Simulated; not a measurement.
# TiAl2O5 (Cmcm): the host for defect calculations, part 3 of 3

Aim: the runs on the perfect crystal TiAl2O5 (Cmcm) that a defect calculation needs first.

Plane-wave PAW DFT, PBEsol; single point of the host's primitive cell on a dense mesh (the session's first sound run).

So far: Set-up; Primitive cell on a dense mesh; Self-consistent run; Defect free supercell relaxed from its symmetric sites.

### Step 5. Defect free supercell relaxed from displaced atoms

This step: plane-wave PAW DFT, PBEsol; relaxation of the defect-free supercell from random displacements, a test of the host's stability.

File pristine.rattled/input.yaml:

```yaml
crystal:
  lattice:
    - [7.207688843, 0.0, 0.0]
    - [0.0, 9.3604646669, 0.0]
    - [0.0, 0.0, 9.6414942194]
  atoms:
    - { symbol: Ti, position: [0.0, 0.6848854518, 0.25] }
    - { symbol: Ti, position: [0.25, 0.1848854518, 0.25] }
    - { symbol: Ti, position: [0.0, 0.3151145482, 0.75] }
    - { symbol: Ti, position: [0.25, 0.8151145482, 0.75] }
    - { symbol: Al, position: [0.0, 0.640762503, 0.9438502109] }
    - { symbol: Al, position: [0.25, 0.140762503, 0.9438502109] }
    - { symbol: Al, position: [0.0, 0.359237497, 0.0561497891] }
    - { symbol: Al, position: [0.25, 0.859237497, 0.0561497891] }
    - { symbol: Al, position: [0.0, 0.640762503, 0.5561497891] }
    - { symbol: Al, position: [0.25, 0.140762503, 0.5561497891] }
    - { symbol: Al, position: [0.0, 0.359237497, 0.4438502109] }
    - { symbol: Al, position: [0.25, 0.859237497, 0.4438502109] }
    - { symbol: O, position: [0.0, 0.8123505866, 0.0667433396] }
    - { symbol: O, position: [0.25, 0.3123505866, 0.0667433396] }
    - { symbol: O, position: [0.0, 0.1876494134, 0.9332566604] }
    - { symbol: O, position: [0.25, 0.6876494134, 0.9332566604] }
    - { symbol: O, position: [0.0, 0.1876494134, 0.5667433396] }
    - { symbol: O, position: [0.25, 0.6876494134, 0.5667433396] }
    - { symbol: O, position: [0.0, 0.8123505866, 0.4332566604] }
    - { symbol: O, position: [0.25, 0.3123505866, 0.4332566604] }
    - { symbol: O, position: [0.0, 0.5446786966, 0.1176034058] }
    - { symbol: O, position: [0.25, 0.0446786966, 0.1176034058] }
    - { symbol: O, position: [0.0, 0.4553213034, 0.8823965942] }
    - { symbol: O, position: [0.25, 0.9553213034, 0.8823965942] }
    - { symbol: O, position: [0.0, 0.2642155971, 0.25] }
    - { symbol: O, position: [0.25, 0.7642155971, 0.25] }
    - { symbol: O, position: [0.0, 0.7357844029, 0.75] }
    - { symbol: O, position: [0.25, 0.2357844029, 0.75] }
    - { symbol: O, position: [0.0, 0.5446786966, 0.3823965942] }
    - { symbol: O, position: [0.25, 0.0446786966, 0.3823965942] }
    - { symbol: O, position: [0.0, 0.4553213034, 0.6176034058] }
    - { symbol: O, position: [0.25, 0.9553213034, 0.6176034058] }
    - { symbol: Ti, position: [0.5, 0.6848854518, 0.25] }
    - { symbol: Ti, position: [0.75, 0.1848854518, 0.25] }
    - { symbol: Ti, position: [0.5, 0.3151145482, 0.75] }
    - { symbol: Ti, position: [0.75, 0.8151145482, 0.75] }
    - { symbol: Al, position: [0.5, 0.640762503, 0.9438502109] }
    - { symbol: Al, position: [0.75, 0.140762503, 0.9438502109] }
    - { symbol: Al, position: [0.5, 0.359237497, 0.0561497891] }
    - { symbol: Al, position: [0.75, 0.859237497, 0.0561497891] }
    - { symbol: Al, position: [0.5, 0.640762503, 0.5561497891] }
    - { symbol: Al, position: [0.75, 0.140762503, 0.5561497891] }
    - { symbol: Al, position: [0.5, 0.359237497, 0.4438502109] }
    - { symbol: Al, position: [0.75, 0.859237497, 0.4438502109] }
    - { symbol: O, position: [0.5, 0.8123505866, 0.0667433396] }
    - { symbol: O, position: [0.75, 0.3123505866, 0.0667433396] }
    - { symbol: O, position: [0.5, 0.1876494134, 0.9332566604] }
    - { symbol: O, position: [0.75, 0.6876494134, 0.9332566604] }
    - { symbol: O, position: [0.5, 0.1876494134, 0.5667433396] }
    - { symbol: O, position: [0.75, 0.6876494134, 0.5667433396] }
    - { symbol: O, position: [0.5, 0.8123505866, 0.4332566604] }
    - { symbol: O, position: [0.75, 0.3123505866, 0.4332566604] }
    - { symbol: O, position: [0.5, 0.5446786966, 0.1176034058] }
    - { symbol: O, position: [0.75, 0.0446786966, 0.1176034058] }
    - { symbol: O, position: [0.5, 0.4553213034, 0.8823965942] }
    - { symbol: O, position: [0.75, 0.9553213034, 0.8823965942] }
    - { symbol: O, position: [0.5, 0.2642155971, 0.25] }
    - { symbol: O, position: [0.75, 0.7642155971, 0.25] }
    - { symbol: O, position: [0.5, 0.7357844029, 0.75] }
    - { symbol: O, position: [0.75, 0.2357844029, 0.75] }
    - { symbol: O, position: [0.5, 0.5446786966, 0.3823965942] }
    - { symbol: O, position: [0.75, 0.0446786966, 0.3823965942] }
    - { symbol: O, position: [0.5, 0.4553213034, 0.6176034058] }
    - { symbol: O, position: [0.75, 0.9553213034, 0.6176034058] }
basis:
  ecutwfc: 420
  xc_grid: 2
hamiltonian:
  xc: pbesol
kpoints:
  mp_grid: { grid: [1, 1, 1] }
scf:
  occupations: { method: fermi_dirac, width: 0.01 }
  max_iter: 80
output:
  forces: true
relax:
  f_tol: 0.01
  max_steps: 120
  random_displacement: { amplitude: 0.08, seed: 57 }
checkpoint:
  write: "../pristine.rattled.run"
  compress: false
  write_wavefunctions: false
  write_every: 100000
```

Run with:

```bash
dft run input.yaml --threads 4 --pin off --max-ram 7536MiB --backend cpu --events-out ev --progress --plain --runs-dir out
```

Numbers of over 12 decimals in the logs are rounded to 6 here.

Log:

```text
[...]
Crystal: 64 atoms, lattice volume = 650.486 Å³
Basis set: ecut = 420 eV, 12695 PW (Γ), exchange–correlation on 100×128×144 points (8 copies of the dense FFT grid, shifted against one another)
Bands: 256, of which v1, the nominal top of the filled ones, is band 192 counted from 1 (191 counted from 0)
Symmetry: 1 space group operations
k-points: 1
[...]
SCF iter   1: F=—  HF=-50709.759672 eV  |F-HF|=—  |Δ(HF+E_count)|=         —  Δρ=1.67e-2  dr2=1.49e0  ethr=1.77e-3  ⟨swp⟩=6.0  Hψ=1013  notcnv=0  defer=45
[...]
SCF iter   9: F=-50709.413568 eV  HF=-50709.413568 eV  |F-HF|=6.13e-8  |Δ(HF+E_count)|=   3.94e-7  Δρ=1.08e-5  dr2=8.39e-7  ethr=6.51e-10  ⟨swp⟩=4.0  Hψ=750  notcnv=0
SCF 1 converged in 9 iterations: F = -50709.413568 eV  dr2 = 8.39e-7
[...]
relax step   1: F+E_penalty+E_count = -50709.41356774 eV  Δ(F+E_penalty+E_count) = +0.000e0 eV  max|allowed force component| = 4.495e0 eV/Å  Δτ_max = 0.0000 Å  (9 SCF iters, dr2 threshold 2.50e-6 eV, accepted)
[...]
relax step   2: F+E_penalty+E_count = -50711.85813140 eV  Δ(F+E_penalty+E_count) = -2.445e0 eV  max|allowed force component| = 2.144e0 eV/Å  Δτ_max = 0.0740 Å  (7 SCF iters, dr2 threshold 1.00e-4 eV, accepted)
relax step   3: F+E_penalty+E_count = -50713.20250291 eV  Δ(F+E_penalty+E_count) = -1.344e0 eV  max|allowed force component| = 7.649e-2 eV/Å  Δτ_max = 0.0965 Å  (7 SCF iters, dr2 threshold 1.00e-4 eV, accepted)
relax step   4: F+E_penalty+E_count = -50713.20742061 eV  Δ(F+E_penalty+E_count) = -4.918e-3 eV  max|allowed force component| = 7.734e-3 eV/Å  Δτ_max = 0.0121 Å  (7 SCF iters, dr2 threshold 3.66e-7 eV, accepted)
iter 1 solved again at ethr=6.05e-11 eV; its pass at ethr=3.10e-3 eV (dr2=2.32e-7 eV) is discarded
[...]
SCF iter   3: F=-50713.207421 eV  HF=-50713.207421 eV  |F-HF|=2.14e-8  |Δ(HF+E_count)|=   1.42e-8  Δρ=1.96e-6  dr2=3.85e-8  ethr=2.33e-11  ⟨swp⟩=2.0  Hψ=651  notcnv=0
SCF 5 converged in 3 iterations: F = -50713.207421 eV  dr2 = 3.85e-8
relax step   5: F+E_penalty+E_count = -50713.20742070 eV  Δ(F+E_penalty+E_count) = -9.550e-8 eV  max|allowed force component| = 7.778e-3 eV/Å  Δτ_max = 0.0000 Å  (3 SCF iters, accepted)
SCF converged after 3 iterations
Free energy (F): -50713.207421 eV
[...]
Internal energy: -50713.207421 eV  (E = F + TS)
E sigma→0 (E₀):  -50713.207421 eV
Fermi energy:    8.340801 eV
[...]
--- Forces (eV/Å), atoms counted from 1 ---
  atom   1  Ti    -0.00068571     0.00389423    -0.00304673
  atom   2  Ti    -0.00017011    -0.00394483    -0.00107418
  atom   3  Ti    -0.00147946    -0.00206395    -0.00020760
  atom   4  Ti     0.00016012    -0.00152039     0.00156074
  atom   5  Al    -0.00176688     0.00056321     0.00202419
  atom   6  Al     0.00091147    -0.00537973     0.00220408
  atom   7  Al    -0.00074232     0.00402523     0.00117359
  atom   8  Al     0.00222783     0.00402575    -0.00093776
  atom   9  Al    -0.00068206     0.00242087    -0.00315143
  atom  10  Al     0.00107982    -0.00531480    -0.00367892
  atom  11  Al     0.00084959     0.00560320    -0.00474077
  atom  12  Al     0.00005331     0.00473424     0.00022345
  atom  13  O     -0.00203193     0.00255159     0.00185072
  atom  14  O      0.00025453     0.00188941     0.00002773
  atom  15  O      0.00026968    -0.00154341    -0.00491757
  atom  16  O      0.00000074    -0.00254040    -0.00363901
  atom  17  O     -0.00005346    -0.00234469     0.00390948
  atom  18  O     -0.00161146    -0.00337473     0.00290686
  atom  19  O      0.00020556    -0.00059779    -0.00082426
  atom  20  O      0.00257279     0.00652233     0.00290018
  atom  21  O      0.00000832    -0.00578581    -0.00391439
  atom  22  O     -0.00224026    -0.00053605    -0.00209774
  atom  23  O     -0.00141048     0.00249256    -0.00429135
  atom  24  O     -0.00069083     0.00482516    -0.00043208
  atom  25  O      0.00158774    -0.00302698    -0.00008311
  atom  26  O     -0.00088873    -0.00126345     0.00090475
  atom  27  O     -0.00078750    -0.00181870     0.00106626
  atom  28  O     -0.00240561     0.00020734    -0.00108437
  atom  29  O      0.00037162    -0.00471723     0.00412511
  atom  30  O     -0.00019324    -0.00347408     0.00134989
  atom  31  O     -0.00008041     0.00318651     0.00164835
  atom  32  O     -0.00049874     0.00177057     0.00286198
  atom  33  Ti    -0.00026336     0.00033676    -0.00082692
  atom  34  Ti    -0.00116584    -0.00249733     0.00074861
  atom  35  Ti     0.00153916    -0.00064449     0.00230345
  atom  36  Ti    -0.00032791     0.00148102     0.00275296
  atom  37  Al     0.00118259    -0.00354453     0.00178167
  atom  38  Al    -0.00025802    -0.00454563     0.00218495
  atom  39  Al    -0.00091150    -0.00003312     0.00402185
  atom  40  Al    -0.00228025     0.00157004     0.00049226
[...]
atom  53  O      0.00148013    -0.00450801     0.00217368
  atom  54  O      0.00046555    -0.00298173     0.00039599
  atom  55  O     -0.00148437     0.00268445    -0.00197028
  atom  56  O     -0.00098204     0.00320920     0.00009023
  atom  57  O      0.00186129     0.00172326    -0.00217688
  atom  58  O      0.00324334    -0.00084153     0.00219200
  atom  59  O      0.00025872     0.00050086    -0.00211650
  atom  60  O      0.00171167    -0.00235779     0.00168818
  atom  61  O      0.00128663    -0.00359579     0.00373943
  atom  62  O      0.00017980    -0.00086669     0.00113287
  atom  63  O      0.00165038     0.00214418     0.00210951
  atom  64  O      0.00155507     0.00530299     0.00130023
  max |Σ_I F_I| component: 6.83e-5 eV/Å
--- Relaxed structure (5 steps of the walk, 5 accepted, 0 SCFs on fresh bases) ---
  F+E_penalty+E_count = -50713.20742070 eV   max|allowed force component| = 7.778e-3 eV/Å
  atoms:
    - { symbol: Ti, position: [-0.000185, 0.685830, 0.250736] }
    - { symbol: Ti, position: [0.249804, 0.185860, 0.250683] }
    - { symbol: Ti, position: [-0.000165, 0.313823, 0.750735] }
    - { symbol: Ti, position: [0.249842, 0.813835, 0.750661] }
    - { symbol: Al, position: [-0.000125, 0.640002, 0.945380] }
    - { symbol: Al, position: [0.249831, 0.140033, 0.945332] }
    - { symbol: Al, position: [-0.000179, 0.359592, 0.056132] }
    - { symbol: Al, position: [0.249825, 0.859606, 0.056066] }
    - { symbol: Al, position: [-0.000155, 0.640023, 0.556094] }
    - { symbol: Al, position: [0.249773, 0.140023, 0.556030] }
    - { symbol: Al, position: [-0.000222, 0.359602, 0.445380] }
    - { symbol: Al, position: [0.249827, 0.859603, 0.445270] }
    - { symbol: O, position: [-0.000135, 0.812193, 0.067912] }
    - { symbol: O, position: [0.249861, 0.312193, 0.067893] }
    - { symbol: O, position: [-0.000195, 0.187458, 0.933536] }
    - { symbol: O, position: [0.249805, 0.687452, 0.933473] }
    - { symbol: O, position: [-0.000202, 0.187449, 0.567918] }
    - { symbol: O, position: [0.249874, 0.687467, 0.567847] }
    - { symbol: O, position: [-0.000195, 0.812208, 0.433492] }
    - { symbol: O, position: [0.249736, 0.312144, 0.433442] }
    - { symbol: O, position: [-0.000164, 0.544443, 0.118460] }
    - { symbol: O, position: [0.249918, 0.044434, 0.118402] }
    - { symbol: O, position: [-0.000131, 0.455185, 0.883055] }
    - { symbol: O, position: [0.249814, 0.955195, 0.882970] }
    - { symbol: O, position: [-0.000210, 0.260443, 0.250621] }
    - { symbol: O, position: [0.249824, 0.760396, 0.250687] }
    - { symbol: O, position: [-0.000146, 0.739280, 0.750586] }
    - { symbol: O, position: [0.249824, 0.239256, 0.750713] }
    - { symbol: O, position: [-0.000205, 0.544441, 0.383011] }
    - { symbol: O, position: [0.249732, 0.044442, 0.382949] }
    - { symbol: O, position: [-0.000158, 0.455202, 0.618434] }
    - { symbol: O, position: [0.249879, 0.955204, 0.618353] }
    - { symbol: Ti, position: [0.499825, 0.685828, 0.250655] }
    - { symbol: Ti, position: [0.749808, 0.185842, 0.250696] }
    - { symbol: Ti, position: [0.499795, 0.313817, 0.750644] }
    - { symbol: Ti, position: [0.749842, 0.813787, 0.750683] }
    - { symbol: Al, position: [0.499834, 0.640078, 0.945264] }
    - { symbol: Al, position: [0.749812, 0.140029, 0.945332] }
    - { symbol: Al, position: [0.499832, 0.359664, 0.055966] }
    - { symbol: Al, position: [0.749871, 0.859620, 0.056051] }
    - { symbol: Al, position: [0.499821, 0.639987, 0.556005] }
    - { symbol: Al, position: [0.749795, 0.140020, 0.556096] }
    - { symbol: Al, position: [0.499799, 0.359536, 0.445277] }
    - { symbol: Al, position: [0.749804, 0.859617, 0.445347] }
    - { symbol: O, position: [0.499830, 0.812162, 0.067862] }
    - { symbol: O, position: [0.749775, 0.312197, 0.067932] }
    - { symbol: O, position: [0.499838, 0.187441, 0.933462] }
    - { symbol: O, position: [0.749903, 0.687489, 0.933487] }
    - { symbol: O, position: [0.499781, 0.187435, 0.567817] }
    - { symbol: O, position: [0.749788, 0.687465, 0.567866] }
    - { symbol: O, position: [0.499828, 0.812205, 0.433398] }
    - { symbol: O, position: [0.749825, 0.312184, 0.433464] }
    - { symbol: O, position: [0.499762, 0.544465, 0.118312] }
    - { symbol: O, position: [0.749784, 0.044447, 0.118389] }
    - { symbol: O, position: [0.499911, 0.455222, 0.882914] }
    - { symbol: O, position: [0.749911, 0.955205, 0.882960] }
    - { symbol: O, position: [0.499796, 0.260348, 0.250781] }
    - { symbol: O, position: [0.749810, 0.760372, 0.250632] }
    - { symbol: O, position: [0.499832, 0.739233, 0.750751] }
    - { symbol: O, position: [0.749802, 0.239312, 0.750636] }
    - { symbol: O, position: [0.499790, 0.544402, 0.382905] }
    - { symbol: O, position: [0.749876, 0.044437, 0.382982] }
    - { symbol: O, position: [0.499722, 0.455175, 0.618324] }
    - { symbol: O, position: [0.749702, 0.955184, 0.618397] }
```

It took 6 s on 4 threads of AMD EPYC 9R45, shared host; peak memory 0.94 GiB.

The steps of the relaxation:

| step | energy less that of the first step (eV) | largest force component (eV/Å) |
| --- | --- | --- |
| 1 | 0.0000 | 4.4947 |
| 2 | -2.4446 | 2.1436 |
| 3 | -3.7889 | 0.0765 |
| 4 | -3.7939 | 0.0077 |
| 5 | -3.7939 | 0.0078 |

The atoms that moved most (Å, from the sites as typed, ahead of the random displacement, the mean shift of all atoms taken out):

| atom | dx | dy | dz | length |
| --- | --- | --- | --- | --- |
| O60 | 0.000 | 0.035 | 0.000 | 0.035 |
| O57 | 0.000 | -0.035 | 0.001 | 0.035 |
| O27 | 0.000 | 0.034 | -0.001 | 0.034 |
| O58 | 0.000 | -0.034 | 0.000 | 0.034 |
| O28 | 0.000 | 0.034 | 0.000 | 0.034 |
| O26 | 0.000 | -0.034 | 0.000 | 0.034 |
| O59 | 0.000 | 0.034 | 0.001 | 0.034 |
| O25 | 0.000 | -0.034 | -0.001 | 0.034 |

The relaxation ends 59 meV an atom lower than the displaced start, with a largest force component of 0.0078 eV/Å.

### Step 6. Outcome

| Property | Result |
| --- | --- |
| supercell relaxed in its symmetry less the displaced and relaxed one | 0.000 eV |
| energy an atom at the zone centre alone less that on the dense mesh | -0.004 eV |

Step 4: From the first step to the last the energy fell by 0.061 eV, and the largest move was 0.034 Å (O27 and 7 other atoms alike). Step 5: The energy fell by 3.794 eV from the randomly displaced start; against the sites as typed, O60 ends farthest off, by 0.03 Å, once the mean shift is taken out. The displaced cell ends within 0.01 eV of the symmetric one relaxed in its symmetry, so no lower structure shows in this supercell. All at zero temperature.

[Logs are printed without paths, hosts, clocks, repeated set-up lines and the standing remarks that a program may print on its own settings, such as how far it seeks lower states.]

[Hosts, paths, dates, database ids (printed as entryN), source tags and the programs' standing remarks are cut or masked in the printed files.]

[Runs of the host that timed out are not shown.]

[For some hosts the program warned that the k-mesh of the response run may be too coarse for force constants and the static dielectric constant; such warnings are not always shown.]
